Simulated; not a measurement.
# Quasiparticle gap of NaNbO3 (Lueshite)

Wanted: the gap of NaNbO3 (Lueshite) with a many-body correction, and the time that it takes.

Main program and level: unnamed code; LDA, then G0W0 on it, plane waves, PAW.

Most raw output is cut from this account.

The database entry behind the starting cell is an old determination (1925), so it need not match the best structure at ambient conditions.

In doubt: masses and optical values from hybrid runs of this build are listed as unsure (in some of the runs), which bears on the screening that GW takes from such a start.

## Step 1: The starting structure

It takes space group Pm-3m (No. 221, cubic). Conventional cell: a = 3.906 Å, b = 3.906 Å, c = 3.906 Å, α = 90.00°, β = 90.00°, γ = 90.00°. Nearest to Na lie 12 O at 2.76 Å. Nb has 6 O at 1.95 Å nearest. Nearest to O lie 2 Nb at 1.95 Å and 4 Na at 2.76 Å. Farther neighbours and most contacts between anions are not listed.

The cell and positions come from the Crystallography Open Database and are kept as given unless a step says otherwise. The default PAW set here is soft_1. Its files were made with PBE; for other functionals the partial waves and projectors stay those of PBE.

## Step 2: Bands along the symmetry lines

Levels along a band path and on the mesh show where this functional puts the band edges.

This step: DFT, LDA, plane waves, PAW.

Input file input.yaml:

```yaml
crystal:
  lattice:
    - [3.906, 0.0, 0.0]
    - [0.0, 3.906, 0.0]
    - [0.0, 0.0, 3.906]
  atoms:
    - { symbol: Na, position: [0.0, 0.0, 0.0] }
    - { symbol: Nb, position: [0.5, 0.5, 0.5] }
    - { symbol: O, position: [0.5, 0.5, 0.0] }
    - { symbol: O, position: [0.0, 0.5, 0.5] }
    - { symbol: O, position: [0.5, 0.0, 0.5] }
kpoints:
  mp_grid: { grid: [6, 6, 6] }
  band_path:
    path:
      - [[0.0, 0.0, 0.0], [0.0, 0.5, 0.0], [0.5, 0.5, 0.0], [0.0, 0.0, 0.0], [0.5, 0.5, 0.5], [0.0, 0.5, 0.0]]
      - [[0.5, 0.5, 0.5], [0.5, 0.5, 0.0]]
    npoints: 10
hamiltonian:
  xc: lda
  pseudopotentials: { kind: paw, paw: { folder: "./paw" } }
scf:
  occupations: { method: fermi_dirac, width: 0.02 }
  n_extra_bands: 5
output:
  eigenvalues: true
  write_density: true
  write_potential: true
  elf: true
  volumetric_format: npy
```

Launch:

```console
$ dft run input.yaml --threads 3 --pin off --max-ram 92160MiB --backend cuda --events-out ev --progress --plain --runs-dir out --devices 1 --max-vram 13GiB
```

Run time: 17 s. Hardware: 1 × NVIDIA H100 80GB HBM3 (shared by 6 runs) with 3 threads of AMD EPYC 7R13 (Zen 3), shared host; peak memory 0.93 GiB; 3 s of CPU time.

Numbers from this step:

```
filled bands         : 20
gap                  : 1.678 eV
valence top at       : R
conduction bottom at : Γ
least direct gap     : 2.426 eV
```

Over mesh and path the gap is 1.678 eV, from k = (0.500, 0.500, 0.500) to k = Γ. The least direct gap found is 2.426 eV, at k = Γ. The program's warnings for this run: pseudo functional mismatch.

Electronic bands along the path, in eV, zero at the top of the highest nominally filled band:

| point | band 17 | band 18 | band 19 | band 20 | band 21 | band 22 | band 23 | band 24 |
| --- | --- | --- | --- | --- | --- | --- | --- | --- |
| Γ | -1.18 | -0.75 | -0.75 | -0.75 | 1.68 | 1.68 | 1.68 | 4.72 |
| halfway | -1.84 | -1.38 | -0.83 | -0.83 | 1.72 | 3.24 | 3.24 | 5.76 |
| X | -2.11 | -1.58 | -0.84 | -0.84 | 1.77 | 4.57 | 4.57 | 6.18 |
| halfway | -2.10 | -1.71 | -1.27 | -0.60 | 3.29 | 4.59 | 5.02 | 7.26 |
| M | -2.00 | -2.00 | -1.38 | -0.02 | 4.61 | 4.61 | 5.82 | 7.65 |
| halfway | -1.78 | -1.75 | -1.20 | -0.76 | 3.19 | 3.34 | 3.97 | 6.59 |
| Γ | -1.18 | -0.75 | -0.75 | -0.75 | 1.68 | 1.68 | 1.68 | 4.72 |
| halfway | -2.92 | -0.93 | -0.93 | -0.62 | 3.79 | 4.11 | 4.11 | 7.36 |
| R | -4.61 | 0.00 | 0.00 | 0.00 | 5.86 | 5.86 | 5.86 | 7.18 |
| halfway | -3.09 | -0.83 | -0.80 | -0.47 | 4.03 | 4.95 | 5.14 | 8.19 |
| X | -2.11 | -1.58 | -0.84 | -0.84 | 1.77 | 4.57 | 4.57 | 6.18 |
| jump to R | -4.61 | 0.00 | 0.00 | 0.00 | 5.86 | 5.86 | 5.86 | 7.18 |
| halfway | -3.41 | -0.63 | -0.63 | -0.01 | 5.07 | 5.07 | 5.84 | 7.96 |
| M | -2.00 | -2.00 | -1.38 | -0.02 | 4.61 | 4.61 | 5.82 | 7.65 |

Electrostatic potential energy in the ac plane at fractional y = 0.500, with atoms of Nb and O within 0.2 Å of it. With pseudopotentials it is smooth inside the atoms' cores, unlike the true potential.

Ten even steps from '_' (-62 eV) to '@' (13 eV), each cell a mean:
```
@@@@@@@@@@**==--==##@@@@@@@@
@@@@@@@@@@##++++**%%@@@@@@@@
@@@@@@@@@@%%%%##%%%%@@@@@@@@
@@@@@@@@%%##**++**##%%@@@@@@
**##@@%%##==--::--++##%%%%##
--==##%%++::______--**%%**==
::--**##==..______::++##++--
--==**##++..______--**%%++==
++**%%%%**--....::==##%%##**
@@@@@@@@%%**++==++##%%@@@@@@
@@@@@@@@@@%%####%%%%@@@@@@@@
@@@@@@@@@@%%****##@@@@@@@@@@
@@@@@@@@@@**==--==##@@@@@@@@
@@@@@@@@@@++--::--**@@@@@@@@
```
Columns run along a (3.9 Å; values clipped at the 3rd and 97th percentile), rows up along c (3.9 Å). Atoms in or near the plane, at fractional coordinates: Nb at (0.50, 0.50), O at (0.50, 0.00), O at (0.00, 0.50).

ELF in the ac plane at fractional y = 0.500, with atoms of Nb and O within 0.2 Å of it. It is the smooth field of the valence electrons, not physical close to the nuclei.

Ten even steps from '_' (0.01) to '@' (0.80), each cell a mean:
```
____..++%%@@%%**%%@@%%--____
______::##@@@@@@@@@@++::____
==--....::++++**++==::..::--
%%##==....::====--::..::++%%
@@@@##--::**%%%%%%++::==@@@@
##@@@@====@@%%**%%%%--++@@%%
==##@@==++%%++..**%%==**@@**
**%%@@==++@@##++%%%%==++@@%%
@@@@%%----##@@%%@@**::++@@@@
@@%%++::..--++++==::..::##%%
++==::..::--======--....::++
....__::++%%@@@@@@##==..__..
____..==%%@@%%##@@@@##--____
____..++@@@@**==##@@%%==____
```
Columns run along a (3.9 Å), rows up along c (3.9 Å). Atoms in or near the plane, at fractional coordinates: Nb at (0.50, 0.50), O at (0.50, 0.00), O at (0.00, 0.50).

## Step 3: G0W0 on the 4×4×4 mesh

G0W0 replaces the xc potential by a self-energy built once from the orbitals of the start. Levels are corrected in the window of bands that the input names, at points of the mesh.

This step: G0W0 on LDA, plane waves, PAW.

input.yaml, the sections that differ from step 2:

```yaml
kpoints:
  mp_grid: { grid: [4, 4, 4] }
scf:
  occupations: { method: fixed }
gw:
  n_empty_bands: 472
  ecut_chi: 230.0
  qp_bands: [v2, c2]
  qp_kpoints: band_edges
  screening: { model: contour_deformation }
# crystal, hamiltonian: as in step 2
# output: removed
```

Wall time 26 s (1 × NVIDIA H100 80GB HBM3 (shared by 6 runs) with 3 threads); peak memory 1.5 GiB; 12 s of CPU time.

This step gave:

* bands summed: 492
* RPA ε∞ on this mesh (eigenvalues): 6.772, 6.772, 6.772
* plane waves in the screening matrix: 461
* q-points in the mesh: 64
* G0W0 gap over the corrected points: 3.034 eV
* k of the valence top: -0.5, -0.5, -0.5
* k of the conduction bottom: 0, 0, 0
* starting gap on the mesh: 1.656 eV
* Z at the valence top: 0.7092
* Z at the conduction bottom: 0.7716
* least direct G0W0 gap over the corrected points: 3.839 eV

Over 7 of 10 irreducible mesh points the G0W0 gap is 3.034 eV, from k = (-0.500, -0.500, -0.500) to k = Γ. The LDA gap of this run on the mesh is 1.656 eV. The two states that bound the G0W0 gap lie that far apart at the start, so the correction of the gap is 3.034 − 1.656 = +1.378 eV. The start of this run differs from the step before in mesh (6×6×6 and 4×4×4). The program's warnings for this run: pseudo functional mismatch.

Labels follow the order of the start: v1 is the top filled band, c1 the lowest empty one; levels that stay degenerate share a row, the window can cut a multiplet, doubted levels are not marked in this list, bands outside the window were not corrected, and the list may be a part of the corrected levels. The levels before and after the correction (eV, zero at the valence-band top of each column):

|  | conduction bottom | valence top |
| --- | --- | --- |
| Kohn-Sham | 1.66 | 0.00 |
| G0W0 | 3.03 | 0.00 |

|  | level | occupation | energy (eV) |
| --- | --- | --- | --- |
| Kohn-Sham | Γ v2-v1 | 2 | -0.749 |
| Kohn-Sham | Γ c1-c2 | 0 | 1.656 |
| Kohn-Sham | (-0.5 -0.5 -0.5) v2-v1 | 2 | 0.000 |
| Kohn-Sham | (-0.5 -0.5 -0.5) c1-c2 | 0 | 5.836 |
| G0W0 | Γ v2-v1 | 2 | -0.805 |
| G0W0 | Γ c1-c2 | 0 | 3.034 |
| G0W0 | (-0.5 -0.5 -0.5) v2-v1 | 2 | 0.000 |
| G0W0 | (-0.5 -0.5 -0.5) c1-c2 | 0 | 7.251 |

The parts of the quasiparticle energy for the two states that bound the G0W0 gap, in eV on the run's own scale (QP = start + Σx + Σc − Vxc, with Σc at the quasiparticle energy):

| edge | k | band | start | Σx | Σc | Vxc | Z | QP |
| --- | --- | --- | --- | --- | --- | --- | --- | --- |
| valence top | (-0.500, -0.500, -0.500) | 19 | 7.404 | −26.067 | 4.361 | −21.248 | 0.709 | 6.946 |
| conduction bottom | Γ | 21 | 9.060 | −12.683 | −5.142 | −18.745 | 0.772 | 9.980 |

## Step 4: Spin-orbit coupling

This run has two-component orbitals with spin-orbit coupling.

This step: DFT, LDA with spin-orbit coupling, plane waves, PAW.

Input file input.yaml:

```yaml
crystal:
  lattice:
    - [3.906, 0.0, 0.0]
    - [0.0, 3.906, 0.0]
    - [0.0, 0.0, 3.906]
  atoms:
    - { symbol: Na, position: [0.0, 0.0, 0.0] }
    - { symbol: Nb, position: [0.5, 0.5, 0.5] }
    - { symbol: O, position: [0.5, 0.5, 0.0] }
    - { symbol: O, position: [0.0, 0.5, 0.5] }
    - { symbol: O, position: [0.5, 0.0, 0.5] }
kpoints:
  mp_grid: { grid: [6, 6, 6] }
  band_path:
    path: [[0.0, 0.0, 0.0], [0.0, 0.5, 0.0], [0.5, 0.5, 0.0], [0.5, 0.5, 0.5]]
    npoints: 1
hamiltonian:
  xc: lda
  pseudopotentials: { kind: paw_fr, paw: { folder: "./paw" } }
scf:
  occupations: { method: fixed }
  n_extra_bands: 10
magnetization:
  noncollinear: true
  spin_orbit: true
output:
  eigenvalues: true
```

It took 10 s on 1 × NVIDIA H100 80GB HBM3 (shared by 6 runs) with 3 threads; peak memory 0.9 GiB.

Numbers from this step:

```
gap                  : 1.635 eV
valence top at       : R
conduction bottom at : Γ
least direct gap     : 2.346 eV
```

Over mesh and listed points the gap is 1.635 eV, from k = (0.500, 0.500, 0.500) to k = Γ. The least direct gap found is 2.346 eV, at k = Γ. LDA+SOC against LDA: 1.635 − 1.678 = −0.043 eV, with the same mesh, set of files (read in its fully relativistic form for the spin-orbit run) and cutoff, and both edges at the same k points. The spin-orbit run sees mesh and listed points alone, so its gap is an upper bound: the coupling can move an edge off these points, and the change over the zone, its sign included where it is small, is not known. The program's warnings for this run: pseudo functional mismatch.

## Step 5: The runs together

Each gap is the least one over the points named; times are wall times on shared hosts, not benchmarks. A G0W0 time includes the run's own self-consistent start. Runs with listed points see these and the mesh alone, so an edge that moves elsewhere is missed. Rows marked * are further runs, not shown as steps, whose inputs differ from the G0W0 step on the same start in the columns given; solver thresholds can differ too. Symmetry makes (0.500, 0.500, 0.500) and (-0.500, -0.500, -0.500) one point.

| level | mesh | files, cutoff | bands summed, screening | points | gap (eV) | valence top | conduction bottom | least direct gap (eV) | time |
| --- | --- | --- | --- | --- | --- | --- | --- | --- | --- |
| LDA | 6×6×6 | soft_1 PAW, 420 eV | - | mesh and path | 1.678 | (0.500, 0.500, 0.500) | Γ | 2.426 | 17 s |
| LDA+SOC | 6×6×6 | soft_1 PAW, 420 eV | - | mesh and listed points | 1.635 | (0.500, 0.500, 0.500) | Γ | 2.346 | 10 s |
| G0W0@LDA* | 4×4×4 | soft_1 PAW, 420 eV | 97, 69 eV | 7 of 10 irreducible mesh points | 2.966 | (-0.500, -0.500, -0.500) | Γ | 3.705 | 17 s |
| G0W0@LDA* | 4×4×4 | soft_1 PAW, 420 eV | 239, 138 eV | 7 of 10 irreducible mesh points | 2.961 | (-0.500, -0.500, -0.500) | Γ | 3.741 | 17 s |
| G0W0@LDA | 4×4×4 | soft_1 PAW, 420 eV | 492, 230 eV | 7 of 10 irreducible mesh points | 3.034 | (-0.500, -0.500, -0.500) | Γ | 3.839 | 26 s |
| G0W0@LDA* | 4×4×4 | soft_1 PAW, 420 eV | 492, 230 eV, plasmon pole | 7 of 10 irreducible mesh points | 2.992 | (-0.500, -0.500, -0.500) | Γ | 3.802 | 30 s |

## Step 6: Results

```json
{
  "LDA gap over mesh and path": "1.678 eV, from k = (0.500, 0.500, 0.500) to k = Γ",
  "G0W0@LDA gap over 7 of 10 irreducible mesh points": "3.034 eV, from k = (-0.500, -0.500, -0.500) to k = Γ",
  "LDA+SOC gap over mesh and listed points": "1.635 eV",
  "GW settings": "4×4×4 mesh, 472 empty bands, screening to 230 eV",
  "known limits": "finite bands, screening cutoff and k mesh; no spin-orbit coupling in G0W0"
}
```

What this shows: Over 7 of 10 irreducible mesh points the G0W0 gap is 3.034 eV, from k = (-0.500, -0.500, -0.500) to k = Γ. The LDA gap of this run on the mesh is 1.656 eV. The two states that bound the G0W0 gap lie that far apart at the start, so the correction of the gap is 3.034 − 1.656 = +1.378 eV. The valence state moves by 6.946 − 7.404 = −0.458 eV and the conduction state by 9.980 − 9.060 = +0.920 eV, on the run's own scale; with 97 bands the edge states move by +0.061 and +1.371 eV, so the split between the edges depends on the bands and cutoff. Both edges that LDA shows over mesh and path lie at k points where levels were corrected. Levels at other points were not corrected, so a lower G0W0 gap elsewhere in the zone is not ruled out. From 97 bands and 69 eV to 492 bands and 230 eV the gap moves by 3.034 − 2.966 = +0.068 eV (rung by rung 2.966, 2.961, 3.034 eV); bands and screening cutoff rise together, so their parts are not told apart. The gap turns back along the series (2.966, 2.961, 3.034 eV), so no line is drawn and the limit is not known. With the plasmon pole model in place of the contour deformation model and all else as in the G0W0@LDA row with 492 bands, the gap differs by 2.992 − 3.034 = −0.042 eV. G0W0 on other starts in this series, not shown as steps and not all at these settings: 3.424 eV on HSE06 (4×4×4, soft_1 PAW, 492 bands, 230 eV) and 3.667 eV on PBE0 (4×4×4, soft_1 PAW, 492 bands, 230 eV). LDA+SOC against LDA: 1.635 − 1.678 = −0.043 eV, with the same mesh, set of files (read in its fully relativistic form for the spin-orbit run) and cutoff, and both edges at the same k points. The spin-orbit run sees mesh and listed points alone, so its gap is an upper bound: the coupling can move an edge off these points, and the change over the zone, its sign included where it is small, is not known. What spin-orbit coupling does to the G0W0 levels was not computed, so no sum with the G0W0 gap is formed. For the G0W0 step: the program's warnings for this run: pseudo functional mismatch. For the further run with 97 bands on the 4×4×4 mesh, the program warns: pseudo functional mismatch. For the further run with 239 bands on the 4×4×4 mesh, the program warns: pseudo functional mismatch. For the further run with 492 bands on the 4×4×4 mesh, the program warns: pseudo functional mismatch. The G0W0 runs are scalar-relativistic. This is the ideal cubic cell; tilts or off-centring, which many perovskites show locally, are not in it. No pair of G0W0 runs that differ in the mesh alone is shown (4×4×4 is a supercell whose nearest images lie 16 Å apart), so the error from the mesh is not known here. G0W0@LDA runs of this series with other atomic data on the same mesh, not shown as steps, give 3.096 eV (hard PAW, 930 eV, 719 bands, screening to 299 eV); where bands and cutoffs differ too, the part of the files is not isolated.

[Paths, hosts, dates, memory and timing lines, banners, echoed tables and standing remarks are left out of the program output.]

[Logs are printed without paths, hosts, clocks, repeated set-up lines and the standing remarks that a program may print on its own settings, such as how far it seeks lower states.]

[Runs of the session that timed out or met a known fault of the program may be left out.]

[Cells called generated may have been cut or substituted from an entry of the Crystallography Open Database or the Materials Project.]

[Hosts, paths, dates, database ids (printed as entryN), source tags and the programs' standing remarks are cut or masked in the printed files.]

[Where an RPA ε∞ is given, it is that of the G0W0 mesh and is not shown converged in it. Names of k-points follow the symmetry that the program found, which can be lower than the space group named. Band edges on a path are those of the sampled points; other points can move an edge, and change direct to indirect where valleys lie close.]

[Hybrid gaps are those of their k-mesh and are not shown converged in it.]
